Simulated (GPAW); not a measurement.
Consider CoSi2 (Fm-3m).

```
Co Si
1.0
     0.00000    2.67800    2.67800
     2.67800    0.00000    2.67800
     2.67800    2.67800    0.00000
Co Si
1 2
Cartesian
  0.0000 0.0000 0.0000
  4.0170 4.0170 4.0170
  1.3390 1.3390 1.3390
```

Absorber: atom 2, with 4 Co at 2.32 Å and 6 Si at 2.68 Å (10-fold, site symmetry -43m). Method: GPAW, PBE, excited-electron core hole (neutral cell), 18-atom cell with 6.6 Å between holes, 4×4×4 k points, dipole transitions, Gaussian full width 0.9 eV up to 4 eV, rising linearly to 3.5 eV at 25 eV.

The database entry behind the starting cell differs from later determinations by our own check (0.1 to 0.3 % short, probably kX units), so it need not match the best structure at ambient conditions.

**Question.** What does the Si K edge look like?

Main maxima up to 24 eV above the zero (height): 2.1 eV (1.29), 3.5 eV (2.25), 13.5 eV (0.87) and 16.9 eV (0.83). A K edge sees empty p states on the absorber. The total-energy difference is 1836.63 eV. The tabulated edge of the element is 1839 eV. The functional leaves an error of a few eV in such absolute values.

The Si K spectrum (energy from the lowest empty level; intensity scaled to a mean of 1 over the first 20 eV):

```
E (eV)  intensity
 -2.00       0.00
 -1.25       0.00
 -0.50       0.04
  0.25       0.25
  1.00       0.46
  1.75       1.05
  2.50       1.20
  3.25       2.11
  4.00       1.93
  4.75       1.72
  5.50       1.55
  6.25       1.37
  7.00       1.23
  7.75       1.16
  8.50       1.05
  9.25       0.93
 10.00       0.73
 10.75       0.56
 11.50       0.56
 12.25       0.71
 13.00       0.84
 13.75       0.86
 14.50       0.80
 15.25       0.78
 16.00       0.81
 16.75       0.83
 17.50       0.83
 18.25       0.82
 19.00       0.83
 19.75       0.81
 20.50       0.76
 21.25       0.69
 22.00       0.64
 22.75       0.60
 23.50       0.57
 24.25       0.54
 25.00       0.50
 25.75       0.47
 26.50       0.46
 27.25       0.47
 28.00       0.52
 28.75       0.60
 29.50       0.69
 30.25       0.79
```

The hole lies in one spin channel, while the script sums the empty states of both and takes the lower zero; where the two channels are split, this blurs and shifts the curve. The starting moments shrank to 0.00 μB or less, so this is hardly a magnetic state. The mesh is coarse (0.29 Å⁻¹ between points), so small maxima may be mesh ripples. The structure is a published determination, not relaxed.

Wall times of the underlying runs (GPAW, PBE, spin-polarised, CoSi2, cutoff 430 eV), all on 4 MPI ranks of Intel Xeon 6975P-C (Granite Rapids), shared host:

| run | atoms | k-mesh | spectrum's k-mesh | empty bands | core hole | wall time |
| --- | --- | --- | --- | --- | --- | --- |
| SCF | 3 | 8×8×8 | – | – | – | 6.6 s |
| core-level spectrum | 18 | 3×3×3 | 4×4×4 | 170 | XCH | 4.2 min |

[Banner, clock and machine lines of the logs are left out without a mark of their own.]

[Logs are printed without paths, hosts, clocks, repeated set-up lines and the standing remarks that a program may print on its own settings, such as how far it seeks lower states.]

[Hosts, paths, dates, database ids (printed as entryN), source tags and the programs' standing remarks are cut or masked in the printed files.]

[Lists of maxima count a maximum above −3 eV only where it reaches 4 % of the highest in the window and stands out from its surroundings by 2 % of it (1.5 % where it reaches 55 %); shoulders and weaker maxima are passed over, and of the rest the first, up to two pre-edge ones and the few strongest are named.]
